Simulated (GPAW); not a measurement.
An input for GPAW 26.7.0 (TiO2 (I4_1/amd)):

```python
import json
import numpy as np
from gpaw.mpi import world
from ase import Atoms
from gpaw import GPAW, PW, FermiDirac

atoms = Atoms(['Ti', 'Ti', 'O', 'O', 'O', 'O'],
    cell=[[-1.8921000000, 1.8921000000, 4.7573000000],
      [1.8921000000, -1.8921000000, 4.7573000000],
      [1.8921000000, 1.8921000000, -4.7573000000]],
    scaled_positions=[[0.0000000000, 0.0000000000, 0.0000000000],
      [0.7500000000, 0.2500000000, 0.5000000000],
      [0.2081000000, 0.2081000000, 0.0000000000],
      [0.9581000000, 0.4581000000, 0.5000000000],
      [0.5419000000, 0.0419000000, 0.5000000000],
      [0.7919000000, 0.7919000000, 0.0000000000]],
    pbc=(True, True, True))
calc = GPAW(mode=PW(600),
    xc='LDA',
    kpts={'size': (8, 8, 8), 'gamma': True},
    occupations=FermiDirac(0.001),
    nbands=-9,
    convergence={'density': 1e-6, 'bands': -3},
    maxiter=100,
    txt='gs.txt')
atoms.calc = calc
res = {'energy': atoms.get_potential_energy()}
kpts = calc.get_ibz_k_points()
res['kpts'] = kpts
res['eigenvalues'] = [calc.get_eigenvalues(kpt=k) for k in range(len(kpts))]
res['n_electrons'] = calc.get_number_of_electrons()
calc.write('gs.gpw')

if world.rank == 0:
    with open('result.json', 'w') as f:
        json.dump(res, f, default=lambda x: x.tolist())
```

```sh
mpirun -n 4 gpaw python run.py
```

Q: Estimate wall time and host memory on 4 MPI ranks of Arm Neoverse V2, shared host.

It took 29 s; on shared hardware allow 14 s to 58 s. Peak host memory was 1 GiB.

[Paths, hosts, dates, memory and timing lines, banners, echoed tables and standing remarks are left out of the program output.]

[Logs are printed without paths, hosts, clocks, repeated set-up lines and the standing remarks that a program may print on its own settings, such as how far it seeks lower states.]

[Runs of the session that timed out or met a known fault of the program may be left out.]

[Hosts, paths, dates, database ids (printed as entryN), source tags and the programs' standing remarks are cut or masked in the printed files.]
